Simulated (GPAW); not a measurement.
# B K-edge XANES of BP (P6_3mc), part 4 of 4

How does the B K edge of BP (P6_3mc) move when the bonds are compressed or stretched?

GPAW 26.7.0; X-ray absorption from dipole matrix elements to empty bands, plane-wave PAW LDA.

So far. Step 10 (Spectrum with FCH, B atom 3): Against the first run the r.m.s. difference is 6 %. The highest intensity below 16 eV goes from 1.6 eV (1.73) to 1.5 eV (1.82).

## (12) Spectrum with FCH, B atom 3

Shorter bonds are expected to push antibonding states and scattering resonances up, and longer ones down; the cell is scaled to test that.

Changed against the first core-hole run: volume scale from 1 to 1.06.

Contents of xas.py:

```python
import numpy as np
from ase import Atoms
from ase.parallel import parprint, paropen
from gpaw import GPAW, PW, FermiDirac, Mixer, MixerDif, setup_paths
from gpaw.test import gen
setup_paths.insert(0, '.')
gen('B', name='fch1s', xcname='LDA', corehole=(1, 0, 1), write_xml=True)
from gpaw.mpi import world
world.barrier()

atoms = Atoms('P6B6',
    cell=[[4.87627126, 2.81531652, 0],
     [4.87627126, -2.81531652, 0],
     [-3.2508475, 0, -5.3938268]],
    scaled_positions=[[0.20846911, 0.54180245, 0.62540734],
     [0.54180245, 0.87513578, 0.62540734],
     [0.87513578, 0.20846911, 0.62540734],
     [0.04180245, 0.70846911, 0.12540734],
     [0.37513578, 0.04180245, 0.12540734],
     [0.70846911, 0.37513578, 0.12540734],
     [0.33319755, 0.66653089, 0.99959266],
     [0.66653089, 0.99986422, 0.99959266],
     [0.99986422, 0.33319755, 0.99959266],
     [0.16653089, 0.83319755, 0.49959266],
     [0.49986422, 0.16653089, 0.49959266],
     [0.83319755, 0.49986422, 0.49959266]],
    pbc=True)
atoms.calc = calc = GPAW(legacy_gpaw=True, mode=PW(430, force_complex_dtype=True), xc='LDA', setups={6: 'fch1s'},
    kpts={'size': (4, 4, 4), 'gamma': True}, occupations=FermiDirac(0.02),
    charge=0, mixer=Mixer(0.1, 5, 50), maxiter=150,
    convergence={'density': 0.0001, 'eigenstates': 1e-6}, txt='scf.txt')
energy = atoms.get_potential_energy() + calc.get_reference_energy()
ef = calc.get_fermi_level()
out = dict(energy=energy, fermi=ef, forces=atoms.get_forces().tolist())
parprint(f'all-electron energy {energy:.4f} eV, Fermi level {ef:.4f} eV')
ev = np.array([[calc.get_eigenvalues(k, s) for k in range(len(calc.get_ibz_k_points()))] for s in range(calc.get_number_of_spins())])
out['homo'], out['lumo'], out['counts'] = ev[ev < ef].max(), ev[ev > ef].min(), sorted(set((ev < ef).sum((0, 2)).tolist()))
out['filled'] = (ev[:, 0] < ef).sum(1).tolist()

from ase.units import Ha
from gpaw.xas import dipole_matrix_elements
nb = int(calc.get_number_of_electrons() / 2) + 91
top, nb = nb, nb + 8 + nb // 12
nscf = calc.fixed_density(kpts={'size': (5, 5, 5), 'gamma': True}, nbands=nb,
    convergence={'bands': top, 'eigenstates': 5e-3}, maxiter=60, txt='nscf.txt')
cell = atoms.cell.array
ops = [cell.T @ U.T @ np.linalg.inv(cell.T) for U in nscf.wfs.kd.symmetry.op_scc]
filled = [24]  # bands filled in the ground state, by spin
E = np.arange(-6, 34, 0.1)
fwhm = np.interp(E, [4, 25], [0.9, 3.5])
Y, X, zero, highest = 0, 0, 1e9, 1e9
for spin in range(nscf.get_number_of_spins()):
    wfs = nscf.wfs
    mine = wfs.bd.get_slice()  # this rank's bands
    A = dipole_matrix_elements(wfs.setups[6])
    eps = np.zeros((wfs.kd.nibzkpts, nb))
    d = np.zeros((3, A.shape[1], wfs.kd.nibzkpts, nb), complex)
    for kpt in wfs.kpt_u:
        if kpt.s == spin and 6 in kpt.P_ani:
            eps[kpt.k, mine] = kpt.eps_n * Ha
            d[:, :, kpt.k, mine] = (kpt.weight * wfs.nspins / 2) ** 0.5 * np.inner(A, kpt.P_ani[6])
    world.sum(eps)
    world.sum(d)
    T = np.einsum('amkn,bmkn->abkn', d, d.conj()).real
    T = sum(np.einsum('ai,ijkn,bj->abkn', R, T, R) for R in ops) / len(ops)
    empty = np.ones_like(eps, bool) & (np.arange(nb) >= filled[spin])
    zero, highest = min(zero, eps[empty].min()), min(highest, eps[:, top - 1].min())
    lines = [(eps, T, empty)] if spin == 0 else lines + [(eps, T, empty)]
for eps, T, empty in lines:
    f = np.einsum('aakn->akn', T).reshape(3, -1)
    x = eps.ravel() - zero
    w = np.interp(x, E, fwhm) / 2.35482
    g = np.exp(-0.5 * ((E[:, None] - x) / w) ** 2) / (w * (2 * np.pi) ** 0.5)
    Y = Y + (f * empty.ravel()) @ g.T
    X = X + (f * ~empty.ravel()) @ g.T
out.update(E=E.round(2).tolist(), xas=Y.tolist(), xes=X.tolist(), zero=zero, valid=highest - zero, nk=len(eps), nb=nb)
for i in range(0, len(E), 10):
    parprint(f'{E[i]:7.2f}', *(f'{v:10.3e}' for v in Y[:, i]))
import json
with paropen('out.json', 'w') as f:
    json.dump(out, f)
```

Run with:

```bash
$ OMP_NUM_THREADS=1 mpirun -n 4 gpaw python xas.py
```

Numbers of over 12 decimals in the logs are rounded to 6 here.

Log:

```text
Input parameters:
  convergence: {density: 0.0001,
                eigenstates: 1e-06}
  kpts: {gamma: True,
         size: (4, 4, 4)}
  maxiter: 150
  mixer: {backend: pulay,
          beta: 0.1,
          method: separate,
          nmaxold: 5,
          weight: 50}
  mode: {ecut: 430.0,
         force_complex_dtype: True,
         name: pw}
  occupations: {fixmagmom: False,
                name: fermi-dirac,
[...]
*p    :     0.346334
*d    :     0.000000
--------------------------------

Diagonalizing with gridspacing h=0.050

state   all-electron     PAW
-------------------------------
2s:      -0.864526    -0.865247
2p:      -0.653666    -0.654690
*d:                   -0.075592
*f:                   -0.015154
-------------------------------
all-electron energy -59513.3315 eV, Fermi level 7.8436 eV
[...]
32.00  2.191e-04  2.184e-04  1.970e-04
  33.00  1.957e-04  1.940e-04  1.848e-04
[key lines of the parts left out:]
Converged after 18 iterations.
Dipole moment: (3.533946, -0.112648, 12.209604) |e|*Ang
Free energy:   -106.864810
Fermi level: 7.84359
```

It took 64 s on 4 MPI ranks of AMD EPYC 9R14 (Zen 4), shared host; peak memory 0.44 GiB.

```csv
E (eV),first run,this run
-2.0,0.00,0.00
-1.0,0.00,0.00
0.0,0.21,0.31
1.0,1.44,1.74
2.0,1.69,1.81
3.0,1.58,1.74
4.0,1.36,1.29
5.0,1.13,1.11
6.0,1.10,1.25
7.0,1.38,1.36
8.0,1.34,1.26
9.0,1.28,1.11
10.0,1.01,0.85
11.0,0.87,0.81
12.0,0.82,0.71
13.0,0.67,0.62
14.0,0.63,0.66
15.0,0.68,0.66
16.0,0.67,0.62
17.0,0.64,0.59
18.0,0.60,0.59
19.0,0.60,0.61
20.0,0.61,0.60
21.0,0.59,0.52
22.0,0.51,0.44
23.0,0.44,0.42
24.0,0.42,0.45
25.0,0.45,0.50
26.0,0.51,0.55
```

The scaled spectrum changes by 10 % r.m.s. The highest intensity below 16 eV goes from 1.6 eV (1.73) to 1.4 eV (1.92).

The photon energy of the zero moves by +0.28 eV.

## (13) The volumes side by side

```
volume  nearest distance (Å)  shift of the zero (eV)  maximum 1 (eV above own zero)  maximum 2 (eV above own zero)  maximum 3 (eV above own zero)
  0.94                 1.917                   -0.45                            2.0                            8.0                           16.6
  0.97                 1.938                   -0.22                            1.8                            7.6                           15.9
     1                 1.957                   +0.00                            1.6                            7.3                           15.3
  1.03                 1.977                   +0.17                            1.5                            7.0                           14.9
  1.06                 1.996                   +0.28                            1.4                            6.8                           14.5
```

The curves, each shifted by its zero's change so that they share one photon-energy axis, counted from the zero at V × 1:

| E (eV) | V × 0.94 | V × 0.97 | V × 1 | V × 1.03 | V × 1.06 |
| --- | --- | --- | --- | --- | --- |
| -2.0 | 0.00 | 0.00 | 0.00 | 0.00 | 0.00 |
| -1.0 | 0.01 | 0.00 | 0.00 | 0.00 | 0.00 |
| 0.0 | 0.37 | 0.29 | 0.21 | 0.16 | 0.11 |
| 1.0 | 1.41 | 1.43 | 1.44 | 1.43 | 1.41 |
| 2.0 | 1.50 | 1.59 | 1.69 | 1.78 | 1.88 |
| 3.0 | 1.44 | 1.51 | 1.58 | 1.65 | 1.73 |
| 4.0 | 1.27 | 1.32 | 1.36 | 1.41 | 1.45 |
| 5.0 | 1.10 | 1.11 | 1.13 | 1.15 | 1.17 |
| 6.0 | 1.04 | 1.07 | 1.10 | 1.13 | 1.16 |
| 7.0 | 1.35 | 1.37 | 1.38 | 1.38 | 1.37 |
| 8.0 | 1.38 | 1.36 | 1.34 | 1.31 | 1.28 |
| 9.0 | 1.36 | 1.32 | 1.28 | 1.23 | 1.18 |
| 10.0 | 1.14 | 1.07 | 1.01 | 0.95 | 0.90 |
| 11.0 | 0.95 | 0.90 | 0.87 | 0.84 | 0.82 |
| 12.0 | 0.90 | 0.86 | 0.82 | 0.78 | 0.75 |
| 13.0 | 0.75 | 0.71 | 0.67 | 0.65 | 0.64 |
| 14.0 | 0.64 | 0.63 | 0.63 | 0.64 | 0.64 |
| 15.0 | 0.66 | 0.67 | 0.68 | 0.68 | 0.67 |
| 16.0 | 0.70 | 0.69 | 0.67 | 0.65 | 0.63 |
| 17.0 | 0.69 | 0.67 | 0.64 | 0.61 | 0.59 |
| 18.0 | 0.65 | 0.63 | 0.60 | 0.59 | 0.58 |
| 19.0 | 0.62 | 0.61 | 0.60 | 0.60 | 0.61 |
| 20.0 | 0.61 | 0.61 | 0.61 | 0.61 | 0.61 |
| 21.0 | 0.61 | 0.60 | 0.59 | 0.57 | 0.55 |
| 22.0 | 0.57 | 0.54 | 0.51 | 0.49 | 0.46 |
| 23.0 | 0.50 | 0.47 | 0.44 | 0.43 | 0.42 |
| 24.0 | 0.44 | 0.42 | 0.42 | 0.43 | 0.44 |
| 25.0 | 0.43 | 0.44 | 0.45 | 0.47 | 0.49 |

## (14) Results

```
absorber and edge                               : B K, atom 3 of the ground-state input (counted from 1)
surroundings                                    : 3 P at 1.96 Å and 1 P at 1.98 Å (tetrahedral, site symmetry 3m)
highest intensity below 16 eV                   : 1.6 eV above the zero, height 1.73
photon energy of the zero, with the added terms : 186.4 eV (raw 191.9 eV; LDA puts this hole about 2 eV below PBE, itself good to a few eV)
```

In words: From V × 0.94 to V × 1.06 the nearest distance grows by 0.078 Å and the zero moves by +0.73 eV. Above their own zero, the maxima move from 2.0 to 1.4 eV, from 8.0 to 6.8 eV and from 16.6 to 14.5 eV. The one highest in energy moves most, in the direction that the rule ΔE·R² ≈ constant for scattering resonances gives. The B K edge of atom 3, with 3 P at 1.96 Å and 1 P at 1.98 Å (tetrahedral, site symmetry 3m), has its highest intensity of the first 16 eV at 1.6 eV above the zero, near 188 eV in photon energy (LDA puts this hole about 2 eV below PBE, itself good to a few eV), 1.7 times the mean level of the first 20 eV (Gaussian full width 0.9 eV up to 4 eV, rising linearly to 3.5 eV at 25 eV). At the B K edge of atom 3 polarisation matters most near 2.3 eV, where the curves differ by 1.1 on this scale. The holes are only 5.5 Å apart, so the shape is probably not converged with cell size; no larger cell was run here. The mesh is coarse (0.27 Å⁻¹ between points), so small maxima may be mesh ripples. The structure is a computed Materials Project entry and may be a hypothetical form.

[Banner, clock and machine lines of the logs are left out without a mark of their own.]

[Logs are printed without paths, hosts, clocks, repeated set-up lines and the standing remarks that a program may print on its own settings, such as how far it seeks lower states.]

[Hosts, paths, dates, database ids (printed as entryN), source tags and the programs' standing remarks are cut or masked in the printed files.]

[Lists of maxima count a maximum above −3 eV only where it reaches 4 % of the highest in the window and stands out from its surroundings by 2 % of it (1.5 % where it reaches 55 %); shoulders and weaker maxima are passed over, and of the rest the first, up to two pre-edge ones and the few strongest are named.]
